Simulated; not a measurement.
**Cr (Chromium): parallel and opposed starts**

A self-consistent run ends on one state, which hangs on the start. Several orders of Cr (Chromium) are therefore started and their energies compared.

Main program and level: unnamed code; PBEsol; plane-wave spin-polarised DFT, collinear, PAW, self-consistent single point; PAW set soft_1.

### 1. Starting point

It takes space group Im-3m (No. 229, cubic). The conventional cell has a = 2.884 Å, b = 2.884 Å, c = 2.884 Å, α = 90.00°, β = 90.00°, γ = 90.00°. Nearest to Cr lie 8 Cr at 2.50 Å.

### 2. Run 1 (ferro +)

A self-consistent run from these starting moments shows which magnetic state they lead to.

All moments start parallel, the simplest order.

input.yaml reads:

```yaml
crystal:
  lattice:
    - [-1.44195, 1.44195, 1.44195]
    - [1.44195, -1.44195, 1.44195]
    - [1.44195, 1.44195, -1.44195]
  atoms:
    - { symbol: Cr, position: [0.0, 0.0, 0.0], spin: 2.5 }
magnetization:
  spin_polarized: true
kpoints:
  mp_grid: { grid: [20, 20, 20] }
hamiltonian:
  xc: pbesol
  pseudopotentials: { kind: paw, paw: { folder: soft_1 }, xc_functional: pbe }
scf:
  occupations: { method: fermi_dirac, width: 0.1 }
  lower_state_search: "off"
checkpoint:
  write: ground.run
  compress: false
  write_wavefunctions: false
  write_every: 100000
```

The run is started by

```
dft run input.yaml --threads 4 --pin off --max-ram 8192MiB --backend cpu --events-out ev --progress --plain --runs-dir out
```

Planned after this: order 2, typed as antiferro q=(1/2,1/2,1/2) +−; start 3: antiferro q=(0,0,1/2) +−; the states side by side. Settings of the main run: cutoff 420 eV, 20×20×20 k-mesh, Fermi-Dirac occupations, smearing width 0.1 eV, search for lower states off, start orbitals atoms, PAW set soft 1.

**Question.** What will these runs give for the largest site moment in that state and net moment a cell in that state?

Of the runs that finished, the antiferromagnetic state from the start «antiferro q=(1/2,1/2,1/2) +−» lies lowest, with moments up to 0.930 μB, 8.2 meV a magnetic atom below the next, a non-magnetic state. That difference is the free energy gained by forming the moments at this smearing; at zero width it is larger. 2 of 3 starts lost or turned typed moments, so their energies belong to the state reached, not the one typed.

```
lowest state found                : antiferromagnetic (started as antiferro q=(1/2,1/2,1/2) +−)
largest site moment in that state : 0.930 μB
net moment a cell in that state   : 0 μB
next state                        : non-magnetic, 8.21 meV a magnetic atom higher
```

These are free energies at a smearing of 0.1 eV; extrapolated to zero width the step to the next state is 12.2 meV a magnetic atom.

Wall times in the study that this comes from, which may hold more runs than are used here (SCF, PBEsol, spin-polarised, Cr, cutoff 420 eV), all on 4 threads of Arm Neoverse V2, shared host:

| atoms | k-mesh | wall time |
| --- | --- | --- |
| 1 | 20×20×20 | 1.9 s |
| 2 | 10×20×20 | 1.9 s |
| 2 | 20×20×10 | 7.5 s |

[Logs and program files are shortened in this print: banners, set-up blocks, solver, clock and traceback lines can be left out without a mark of their own.]

[Logs are printed without paths, hosts, clocks, repeated set-up lines and the standing remarks that a program may print on its own settings, such as how far it seeks lower states.]

[Hosts, paths, dates, database ids (printed as entryN), source tags and the programs' standing remarks are cut or masked in the printed files.]

[Where a cell is said to come from a database of computed structures, the database is the Materials Project.]
